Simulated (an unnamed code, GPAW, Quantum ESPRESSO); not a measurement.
# Bands by layer and vacuum level of the (311) face of fcc Al (9-atom slab), part 2 of 3

Aim: the bands that angle-resolved photoemission would see on the (311) face of fcc Al (9-atom slab), and the vacuum level.

unnamed code, Quantum ESPRESSO 7.5 and GPAW 26.7.0; DFT, LDA, plane-wave PAW, default files, scalar-relativistic (the session's first sound run).

So far, work function, upper face (eV): step 3 (relaxation) 4.48.

## (4) Layer-resolved bands, DOS and potential (continued)

Shapes are the site's partial DOS without matrix elements, which overweights lines from ligand s bands. Intensity against emission energy less the core level's binding energy, zero at the Fermi level; read off at these points; values in % of the unpolarised maximum:

| emission energy less the core level's binding energy (eV) | Al K-beta | Al K-beta, E along x | Al K-beta, E along y | Al K-beta, E along z | Al L2,3 |
| --- | --- | --- | --- | --- | --- |
| -12.50 | 1.99 | 2.05 | 2.02 | 1.89 | 1.49 |
| -12.00 | 2.60 | 2.67 | 2.64 | 2.48 | 2.22 |
| -11.50 | 3.71 | 3.79 | 3.75 | 3.58 | 4.05 |
| -11.00 | 6.12 | 6.22 | 6.17 | 5.97 | 11.3 |
| -10.50 | 10.8 | 11.1 | 11.0 | 10.2 | 24.1 |
| -10.00 | 17.2 | 17.6 | 17.5 | 16.6 | 32.4 |
| -9.50 | 23.8 | 24.6 | 24.4 | 22.4 | 38.3 |
| -9.00 | 29.6 | 31.0 | 30.7 | 27.1 | 39.4 |
| -8.50 | 36.4 | 37.1 | 36.6 | 35.4 | 47.1 |
| -8.00 | 41.7 | 43.3 | 42.5 | 39.4 | 50.7 |
| -7.50 | 45.1 | 48.1 | 46.8 | 40.3 | 48.9 |
| -7.00 | 51.0 | 52.9 | 52.1 | 48.1 | 57.5 |
| -6.50 | 56.7 | 58.6 | 56.8 | 54.7 | 66.6 |
| -6.00 | 57.9 | 62.4 | 59.5 | 51.8 | 62.1 |
| -5.50 | 61.4 | 67.3 | 64.6 | 52.3 | 67.2 |
| -5.00 | 66.0 | 70.6 | 69.0 | 58.3 | 74.3 |
| -4.50 | 71.6 | 76.4 | 72.9 | 65.4 | 86.4 |
| -4.00 | 73.8 | 82.2 | 76.2 | 62.9 | 76.9 |
| -3.50 | 79.6 | 86.2 | 83.5 | 69.1 | 75.2 |
| -3.00 | 88.6 | 94.2 | 91.4 | 80.2 | 79.6 |
| -2.50 | 95.1 | 94.9 | 94.2 | 96.0 | 81.9 |
| -2.08 | 96.9 | 99.1 | 95.3 | 96.1 | 81.5 |
| -2.00 | 96.4 | 98.7 | 94.7 | 95.7 | 77.8 |
| -1.50 | 98.1 | 94.4 | 96.2 | 103 | 77.8 |
| -1.27 | 97.1 | 89.0 | 97.3 | 105 | 77.4 |
| -1.00 | 96.5 | 85.6 | 94.6 | 109 | 81.9 |
| -0.57 | 99.9 | 84.9 | 90.0 | 124 | 97.2 |
| -0.50 | 99.3 | 84.1 | 88.9 | 124 | 98.7 |
| 0.00 | 59.5 | 49.0 | 53.7 | 71.1 | 46.8 |
| 0.50 | 15.6 | 13.4 | 14.4 | 18.0 | 1.45 |
| 1.00 | 7.35 | 6.60 | 6.93 | 8.26 | 0.942 |

Shapes are the site's partial DOS without matrix elements, which overweights lines from ligand s bands. Emission peaks, by row:

| line | energy (eV) | height (%) |
| --- | --- | --- |
| Al K-beta | -2.2 | 97.26 |
| Al K-beta | -1.45 | 98.15 |
| Al K-beta | -0.6 | 100 |
| Al K-beta, E along x | -2.1 | 99.18 |
| Al K-beta, E along y | -2.2 | 95.7 |
| Al K-beta, E along y | -1.3 | 97.46 |
| Al K-beta, E along z | -6.5 | 54.8 |
| Al K-beta, E along z | -4.45 | 65.58 |
| Al K-beta, E along z | -2.35 | 98 |
| Al K-beta, E along z | -0.55 | 124.2 |
| Al L2,3 | -8 | 50.8 |
| Al L2,3 | -6.45 | 66.87 |
| Al L2,3 | -4.4 | 87.18 |
| Al L2,3 | -3.15 | 79.7 |
| Al L2,3 | -2.25 | 85.86 |
| Al L2,3 | -1.5 | 78.04 |
| Al L2,3 | -0.4 | 100 |

Recipe: projected DOS times atomic cross section and asymmetry factor (linear light, 0° from the polarisation), occupied states only, Fermi edge at 20 K, a Lorentzian width of 0.2 eV growing by 0.05 eV per eV of binding energy, and a resolution of 0.1 eV. Each atom is damped by exp[−depth/(λ cos θ)], θ = 0° from the normal, λ from the universal curve. Curves are cut 10 eV under the photon energy, above any shell that the free atom's threshold puts out of reach, or at the lower edge of the window: 11.2 eV at 21.2 eV, 12.7 eV at 150 eV, 12.7 eV at 1486.7 eV, 12.7 eV at 5950 eV and 12.7 eV at 9251.7 eV. Matrix elements of the solid and inelastic losses aren't modelled, nor non-dipole terms, which matter above 3 keV.

How the area divides among the shells (%):

| shell | 21.2 eV | 150 eV | 1486.7 eV | 5950 eV | 9251.7 eV |
| --- | --- | --- | --- | --- | --- |
| Al 3s | 81.6 | 47.3 | 87.2 | 97.2 | 98.3 |
| Al 3p | 18.4 | 52.7 | 12.8 | 2.8 | 1.7 |

Regions along c: top from 14.7 to 21.6 Å, middle from 11.1 to 14.7 Å.

States with weight above 0.08 nearest the zero at (½,0) of the zone, within the window kept, -8.0 to 3.0 eV (levels that the program groups as degenerate share a row):

| E (eV) | weight, total | weight, top | weight, middle |
| --- | --- | --- | --- |
| -2.27 | 1.00 | 0.37 | 0.26 |
| -1.72 | 1.00 | 0.39 | 0.21 |
| -0.70 | 1.00 | 0.28 | 0.43 |
| -0.59 | 1.00 | 0.37 | 0.27 |
| -0.26 | 1.00 | 0.38 | 0.25 |
| -0.21 | 1.00 | 0.39 | 0.22 |
| 1.08 | 1.00 | 0.34 | 0.32 |
| 1.14 | 1.00 | 0.35 | 0.30 |
| 1.60 | 1.00 | 0.39 | 0.22 |
| 1.89 | 1.00 | 0.39 | 0.22 |

States with weight above 0.08 nearest the zero at Γ of the zone, within the window kept, -8.0 to 3.0 eV (levels that the program groups as degenerate share a row):

| E (eV) | weight, total | weight, top | weight, middle |
| --- | --- | --- | --- |
| -3.52 | 1.00 | 0.39 | 0.22 |
| -2.96 | 1.00 | 0.35 | 0.30 |
| -2.39 | 1.00 | 0.34 | 0.32 |
| -1.99 | 1.00 | 0.37 | 0.26 |
| -0.80 | 1.00 | 0.41 | 0.18 |
| -0.74 | 1.00 | 0.34 | 0.32 |
| -0.37 | 1.00 | 0.33 | 0.33 |
| 1.12 | 1.00 | 0.40 | 0.20 |
| 1.60 | 1.00 | 0.38 | 0.24 |
| 2.33 | 1.00 | 0.38 | 0.22 |

States with weight above 0.08 nearest the zero at (0,½) of the zone, within the window kept, -8.0 to 3.0 eV (levels that the program groups as degenerate share a row):

| E (eV) | weight, total | weight, top | weight, middle |
| --- | --- | --- | --- |
| -7.14 | 1.00 | 0.35 | 0.30 |
| -7.02 | 1.00 | 0.34 | 0.33 |
| -5.44 | 1.00 | 0.31 | 0.37 |
| -5.24 | 1.00 | 0.34 | 0.31 |
| -3.23 | 1.00 | 0.38 | 0.23 |
| -3.12 | 1.00 | 0.41 | 0.18 |
| -1.57 | 1.00 | 0.39 | 0.21 |
| -0.80 | 1.00 | 0.36 | 0.28 |
| 1.14 | 1.00 | 0.36 | 0.27 |
| 1.58 | 1.00 | 0.39 | 0.23 |

States with weight above 0.08 nearest the zero at (½,½) of the zone, within the window kept, -8.0 to 3.0 eV (levels that the program groups as degenerate share a row):

| E (eV) | weight, total | weight, top | weight, middle |
| --- | --- | --- | --- |
| -2.27 | 1.00 | 0.37 | 0.26 |
| -1.72 | 1.00 | 0.39 | 0.21 |
| -0.70 | 1.00 | 0.28 | 0.43 |
| -0.59 | 1.00 | 0.37 | 0.27 |
| -0.26 | 1.00 | 0.38 | 0.25 |
| -0.21 | 1.00 | 0.39 | 0.22 |
| 1.08 | 1.00 | 0.34 | 0.32 |
| 1.14 | 1.00 | 0.35 | 0.30 |
| 1.60 | 1.00 | 0.39 | 0.22 |
| 1.89 | 1.00 | 0.39 | 0.22 |

The largest force component on a free atom is 0.037 eV/Å, a little over the usual target of 0.03 eV/Å. At the Fermi level the DOS is 3.70 states/eV a cell, and on the broadened curves Al 3p holds 70 % of the total there.

## (5) Quantum ESPRESSO: self-consistent run

This step: DFT, LDA, plane waves, ultrasoft GBRV pseudopotentials, scalar-relativistic (Quantum ESPRESSO 7.5).

The main run's cell is run in Quantum ESPRESSO, with other potentials, to see which digits hang on the program.

The input, scf.in:

```
&control
  calculation = 'scf'
  prefix = 'pes'
  outdir = './tmp'
  pseudo_dir = './pp'
  tprnfor = .true.
/
&system
  ibrav = 0
  nat = 9
  ntyp = 1
  ecutwfc = 40.0
  ecutrho = 200.0
  occupations = 'smearing'
  nbnd = 25
  smearing = 'fd'
  degauss = 0.00367
/
&electrons
  conv_thr = 5.4e-08
  mixing_beta = 0.3
  electron_maxstep = 120
  mixing_mode = 'local-TF'
/
ATOMIC_SPECIES
Al 26.9815 al_lda_v1.uspp.F.UPF
CELL_PARAMETERS angstrom
 2.863506692 -0.000000000 0.000000000
 -4.295260038 4.748588641 0.000000000
 0.000000000 0.000000000 25.768026849
ATOMIC_POSITIONS crystal
Al 0.640217554 0.760145036 0.683901779
Al 0.455842371 0.303894914 0.642601329
Al 0.274565251 0.849710167 0.591702603
Al 0.090909091 0.393939394 0.547384434
Al 0.909090909 0.939393939 0.500000000
Al 0.727272727 0.484848485 0.452615566
Al 0.543616567 0.029077711 0.408297397
Al 0.362339448 0.574892965 0.357398671
Al 0.177964265 0.118642843 0.316098221
K_POINTS automatic
18 18 1 0 0 0
```

Launch:

```sh
> OMP_NUM_THREADS=1 mpirun -n 4 pw.x -nk 4 -in scf.in > scf.out
```

Numbers from this step:

- free energy: -811.6180 eV
- Fermi energy: 0.7037 eV

## (6) Quantum ESPRESSO: planar potential

pp.x writes the bare plus Hartree potential and average.x takes its planar mean, whose flat part in the vacuum is the vacuum level.

The input, pp.in:

```
&inputpp
  prefix = 'pes'
  outdir = './tmp'
  filplot = 'v.dat'
  plot_num = 11
/
```

The input, average.in:

```
1
v.dat
1.0
400
3
3.779
```

Launch:

```sh
> OMP_NUM_THREADS=1 pp.x -in pp.in > pp.out
> OMP_NUM_THREADS=1 average.x < average.in > average.out
```

This step gave:

- work function, upper face: 4.478 eV
- work function, lower face: 4.478 eV

The planar mean, electrostatic potential oscillates, so the rows of the table below give means over windows of 1.22 Å about each position, cut where the curve ends. Its maxima inside the range that stand out by 2 % of the span (Å: eV): 9.9: -4.95, 11.1: -6.61, 12.3: -5.82, 13.5: -5.82, 14.7: -6.61, 15.9: -4.95. Its minima: 9.1: -7.78, 10.6: -7.49, 11.7: -7.63, 12.9: -7.43, 14.1: -7.63, 15.2: -7.49, 16.7: -7.78.

From the Fermi level. Table of planar mean, electrostatic potential by z; means over each step:

| z (Å) | planar mean, electrostatic potential (eV) |
| --- | --- |
| 0.61 | 4.48 |
| 1.83 | 4.48 |
| 3.05 | 4.48 |
| 4.27 | 4.48 |
| 5.49 | 4.42 |
| 6.71 | 3.28 |
| 7.93 | -4.62 |
| 9.15 | -7.06 |
| 10.37 | -6.45 |
| 11.59 | -6.96 |
| 12.81 | -6.63 |
| 14.03 | -6.86 |
| 15.25 | -6.65 |
| 16.47 | -6.78 |
| 17.69 | -5.55 |
| 18.91 | 2.81 |
| 20.13 | 4.39 |
| 21.35 | 4.47 |
| 22.57 | 4.48 |
| 23.79 | 4.48 |
| 25.01 | 4.48 |

## (7) Projected DOS and spectra

projwfc.x splits the states by atom and shell, which the spectra need, since each shell has its own cross section.

The input, projwfc.in:

```
&projwfc
  prefix = 'pes'
  outdir = './tmp'
  filpdos = 'pes'
  ngauss = 0
  degauss = 0.01102
  DeltaE = 0.05
  Emin = -29.3
  Emax = 12.7
/
```

Launch:

```sh
> OMP_NUM_THREADS=1 mpirun -n 4 projwfc.x -in projwfc.in > projwfc.out
```

This step gave:

* share of occupied states in no projected shell: 0.0154 of the occupied states in the window
* DOS at the Fermi level: 3.710 states/eV/cell

The DOS has structure finer than the step of the table below, so its rows give means over 0.5 eV, whole bins alone (the curve runs from -11.3 to 2.81 eV). Peaks (eV: height): total -4.49: 3.25, -2.19: 4.04, -1.59: 4.01, -0.29: 4.59, 0.51: 4.24, 1.11: 4.65, 1.81: 5.05; Al 3p -6.49: 1.77, -2.19: 2.82, -1.49: 2.89, -0.19: 3.15, 0.51: 2.86, 1.11: 3.04, 1.81: 3.38; Al 3s -4.49: 1.22, -2.19: 1.14, -1.59: 1.07, -0.29: 1.28, 0.51: 1.15, 1.11: 1.27, 1.81: 1.25.

The DOS by E, zero at the Fermi level; means over each step; values in states/eV/cell:

| E (eV) | total | Al 3p | Al 3s |
| --- | --- | --- | --- |
| -11.0 | 0.147 | 0.0301 | 0.116 |
| -10.5 | 0.571 | 0.197 | 0.371 |
| -10.0 | 0.903 | 0.422 | 0.475 |
| -9.5 | 1.18 | 0.632 | 0.540 |
| -9.0 | 1.20 | 0.707 | 0.487 |
| -8.5 | 1.65 | 0.985 | 0.652 |
| -8.0 | 1.87 | 1.16 | 0.693 |
| -7.5 | 1.68 | 1.08 | 0.591 |
| -7.0 | 2.09 | 1.33 | 0.748 |
| -6.5 | 2.52 | 1.60 | 0.901 |
| -6.0 | 2.15 | 1.40 | 0.742 |
| -5.5 | 2.46 | 1.59 | 0.849 |
| -5.0 | 2.61 | 1.66 | 0.927 |
| -4.5 | 3.08 | 1.92 | 1.13 |
| -4.0 | 2.78 | 1.82 | 0.937 |
| -3.5 | 3.00 | 2.03 | 0.931 |
| -3.0 | 3.38 | 2.34 | 0.996 |
| -2.5 | 3.60 | 2.51 | 1.03 |
| -2.0 | 3.48 | 2.46 | 0.958 |
| -1.5 | 3.67 | 2.63 | 0.958 |
| -1.0 | 3.55 | 2.43 | 1.01 |
| -0.5 | 4.28 | 2.91 | 1.22 |
| 0.0 | 3.92 | 2.73 | 1.03 |
| 0.5 | 3.99 | 2.71 | 1.08 |
| 1.0 | 4.01 | 2.66 | 1.09 |
| 1.5 | 4.38 | 2.88 | 1.16 |
| 2.0 | 4.80 | 3.15 | 1.22 |
| 2.5 | 4.63 | 3.05 | 1.09 |

Maxima picked by a test of local sharpness, so broad peaks and shoulders can be missing; peaks within 0.45 eV of a curve's cut are left out. Valence peaks, by row:

| photon energy (eV) | binding energy (eV) | height (% of the maximum within 13 eV) | main shell | its share (%) |
| --- | --- | --- | --- | --- |
| 21.2 | 9.415 | 34.85 | Al 3s | 63.97 |
| 21.2 | 8.065 | 51.32 | Al 3s | 57.19 |
| 21.2 | 6.465 | 68.75 | Al 3s | 55.52 |
| 21.2 | 4.415 | 84.39 | Al 3s | 56.16 |
| 21.2 | 2.265 | 95.68 | Al 3p | 52.59 |
| 21.2 | 1.515 | 91.88 | Al 3p | 55.23 |
| 21.2 | 0.5147 | 100 | Al 3p | 51.93 |
| 150 | 9.415 | 32.16 | Al 3s | 55.42 |
| 150 | 8.065 | 48.91 | Al 3p | 51.47 |
| 150 | 6.465 | 66.25 | Al 3p | 53.01 |
| 150 | 4.415 | 81.42 | Al 3p | 52.55 |
| 150 | 2.265 | 95.79 | Al 3p | 61.29 |
| 150 | 1.515 | 92.84 | Al 3p | 63.95 |
| 150 | 0.5147 | 100 | Al 3p | 61.02 |
| 900 | 9.465 | 40.1 | Al 3s | 82.08 |
| 900 | 8.065 | 55.65 | Al 3s | 77.04 |
| 900 | 6.465 | 73.31 | Al 3s | 75.77 |
| 900 | 4.465 | 90.44 | Al 3s | 76.45 |
| 900 | 2.265 | 94.97 | Al 3s | 69.44 |
| 900 | 1.565 | 89.26 | Al 3s | 67.47 |
| 900 | 0.5147 | 100 | Al 3s | 70.14 |
| 1487 | 9.465 | 42.14 | Al 3s | 87.81 |
| 1487 | 8.065 | 57.26 | Al 3s | 84.05 |
| 1487 | 6.465 | 74.99 | Al 3s | 83.07 |
| 1487 | 4.465 | 92.75 | Al 3s | 83.6 |
| 1487 | 2.265 | 94.64 | Al 3s | 78.12 |
| 1487 | 1.565 | 88.26 | Al 3s | 76.54 |
| 1487 | 0.5147 | 100 | Al 3s | 78.72 |
| 9252 | 9.765 | 45.96 | Al 3s | 97.93 |
| 9252 | 9.465 | 46.04 | Al 3s | 97.56 |
| 9252 | 8.515 | 56.71 | Al 3s | 96.97 |
| 9252 | 8.115 | 60.34 | Al 3s | 96.71 |
| 9252 | 6.465 | 78.17 | Al 3s | 96.45 |
| 9252 | 4.465 | 97.16 | Al 3s | 96.58 |
| 9252 | 3.215 | 87.26 | Al 3s | 95.6 |
| 9252 | 2.265 | 93.97 | Al 3s | 95.19 |
| 9252 | 1.565 | 86.31 | Al 3s | 94.76 |
| 9252 | 0.5147 | 100 | Al 3s | 95.36 |

Spectra as before, but with a recipe of its own (widths, and in some runs the light), which changes peak heights and what is resolved: Gaussian 0.1 eV, Lorentzian 0.2 eV plus 0 times the binding energy, unpolarised light, analyser at 54.7°, emission 0° from the normal, Fermi edge at 20 K; some photon energies differ too.

## (8) Quantum ESPRESSO: bands

The bands are solved at chosen points on the fixed potential, and their plane-wave coefficients give each state's share by layer.

bands.in, as its differences from scf.in of step 5:

```diff
@@ -1,3 +1,3 @@
 &control
-  calculation = 'scf'
+  calculation = 'bands'
   prefix = 'pes'
@@ -5,3 +5,3 @@
   pseudo_dir = './pp'
-  tprnfor = .true.
+  verbosity = 'high'
 /
@@ -23,2 +23,3 @@
   mixing_mode = 'local-TF'
+  diago_full_acc = .true.
 /
@@ -40,3 +41,12 @@
 Al 0.177964265 0.118642843 0.316098221
-K_POINTS automatic
-18 18 1 0 0 0
+K_POINTS crystal
+46
+ 0.50000000 0.00000000 0.00000000 1
+ 0.46428571 0.00000000 0.00000000 1
+ 0.42857143 0.00000000 0.00000000 1
+ 0.39285714 0.00000000 0.00000000 1
+ 0.35714286 0.00000000 0.00000000 1
+ 0.32142857 0.00000000 0.00000000 1
+ ! [... 38 more points ...]
+ 0.40000000 -0.40000000 0.00000000 1
+ 0.45000000 -0.45000000 0.00000000 1
```

Launch:

```sh
> OMP_NUM_THREADS=1 mpirun -n 4 pw.x -nk 4 -in bands.in > bands.out
```

A(k,E), total over k along the path and E. Zero: Fermi level.

Values in eV⁻¹, 12 rows by 16 columns, each cell a mean:
```
2.66 2.85 2.54 1.61 1.42 1.04 2.15 2.85 2.00 2.95 1.46 1.25 1.10 2.14 2.31 2.93
1.95 1.41 2.25 2.26 1.31 1.58 1.66 2.40 2.70 2.43 2.89 2.27 1.41 1.41 2.89 2.55
2.28 2.08 1.49 1.19 1.13 1.54 1.56 2.87 3.08 2.05 1.23 1.28 1.14 1.60 3.07 2.39
2.26 1.40 2.12 1.84 1.00 1.55 0.74 2.54 3.00 2.08 1.65 1.59 1.02 1.17 2.67 2.23
2.16 1.83 1.60 1.93 2.15 1.65 1.41 2.78 3.51 2.14 1.08 1.49 2.12 2.10 2.91 2.42
1.96 1.77 1.47 1.49 1.33 1.16 1.21 2.66 2.42 1.56 0.74 1.28 1.38 1.34 1.77 2.33
2.67 1.62 0.91 1.50 2.25 1.64 1.86 3.22 3.28 1.13 1.40 1.35 2.15 2.61 1.85 2.80
2.13 2.09 1.06 0.73 1.89 0.85 1.42 2.12 0.89 1.00 0.38 0.70 1.99 1.54 1.35 2.53
2.17 1.20 1.08 1.55 2.02 1.51 0.63 1.21 1.30 1.19 1.49 1.45 2.10 2.07 1.61 1.32
1.92 1.67 1.08 1.06 1.08 1.03 1.69 1.28 0.31 1.50 0.73 0.92 0.88 0.49 0.76 1.38
1.47 1.99 1.63 1.76 0.26 1.40 1.02 0.94 0.98 1.48 1.55 1.82 0.39 0.78 0.53 1.10
0.21 1.53 1.72 0.47 0.86 0.95 1.11 0.82 0.69 0.73 1.53 0.97 0.85 0.33 0.86 0.75
```
Columns: k along the path (Å⁻¹) from 0 to 5.27 (not evenly spaced); rows upwards: E (eV) from -7.7 to 3.28.

Peaks of A(k,E) at the labelled points: for each region the eleven nearest the zero at most, each over 6 % of that point's highest, and the highest may be left out; weight and spread sum the levels within three half widths or 0.3 eV, so near peaks share levels. Peaks of the spectral function, the first 40 of 151 rows:

| point | weight on | E (eV) | A (1/eV) | weight near the peak | rms spread of levels (eV) |
| --- | --- | --- | --- | --- | --- |
| (½,0) | total | -3.04 | 5.838 | 2 | 0.053 |
| (½,0) | total | -2.98 | 5.855 | 2 | 0.053 |
| (½,0) | total | -2.3 | 9.548 | 3 | 0.048 |
| (½,0) | total | -1.72 | 4.307 | 1 | 0 |
| (½,0) | total | -0.68 | 5.772 | 2 | 0.057 |
| (½,0) | total | -0.6 | 5.879 | 2 | 0.057 |
| (½,0) | total | -0.24 | 7.586 | 2 | 0.026 |
| (½,0) | total | 1.12 | 7.252 | 2 | 0.029 |
| (½,0) | total | 1.6 | 4.555 | 2 | 0.147 |
| (½,0) | total | 1.9 | 4.392 | 1 | 0 |
| (½,0) | total | 3 | 7.145 | 2 | 0.034 |
| (½,0) | top | -2.96 | 1.553 | 0.464 | 0.051 |
| (½,0) | top | -2.3 | 3.401 | 1.094 | 0.05 |
| (½,0) | top | -1.72 | 1.698 | 0.398 | 0 |
| (½,0) | top | -0.6 | 2.038 | 0.651 | 0.056 |
| (½,0) | top | -0.24 | 2.91 | 0.772 | 0.026 |
| (½,0) | top | 1.12 | 2.537 | 0.698 | 0.029 |
| (½,0) | top | 1.6 | 1.756 | 0.78 | 0.147 |
| (½,0) | top | 1.9 | 1.712 | 0.392 | 0 |
| (½,0) | top | 3 | 2.773 | 0.79 | 0.034 |
| (½,0) | middle | -3.96 | 2.365 | 0.617 | 0.02 |
| (½,0) | middle | -3.04 | 3.348 | 1.073 | 0.051 |
| (½,0) | middle | -2.3 | 2.746 | 0.813 | 0.044 |
| (½,0) | middle | -1.72 | 0.91 | 0.203 | 0 |
| (½,0) | middle | -0.7 | 2.167 | 0.699 | 0.055 |
| (½,0) | middle | -0.24 | 1.766 | 0.455 | 0.026 |
| (½,0) | middle | 1.12 | 2.177 | 0.605 | 0.029 |
| (½,0) | middle | 1.6 | 1.043 | 0.44 | 0.147 |
| (½,0) | middle | 1.9 | 0.967 | 0.216 | 0 |
| (½,0) | middle | 3 | 1.597 | 0.419 | 0.034 |
| Γ | total | -3.62 | 5.836 | 2 | 0.052 |
| Γ | total | -3.56 | 5.849 | 2 | 0.052 |
| Γ | total | -2.98 | 4.226 | 1 | 0 |
| Γ | total | -2.4 | 4.293 | 1 | 0 |
| Γ | total | -2 | 4.241 | 1 | 0 |
| Γ | total | -0.78 | 7.514 | 2 | 0.024 |
| Γ | total | -0.38 | 4.283 | 1 | 0 |
| Γ | total | 1.12 | 4.149 | 1 | 0 |
| Γ | total | 1.6 | 4.157 | 1 | 0 |
| Γ | total | 2.34 | 4.092 | 1 | 0 |

Levels are drawn here with a half width of 0.08 eV, so heights of A(k,E) don't compare between steps with other widths.

(Part 2 of 3 ends here.)

[Logs are printed without paths, hosts, clocks, repeated set-up lines and the standing remarks that a program may print on its own settings, such as how far it seeks lower states.]

[Hosts, paths, dates, database ids (printed as entryN), source tags and the programs' standing remarks are cut or masked in the printed files.]

[Maps of the electrostatic potential energy from the unnamed code leave out the sawtooth potential of an applied field or a dipole correction, so their vacuum need not be flat; work functions include it.]
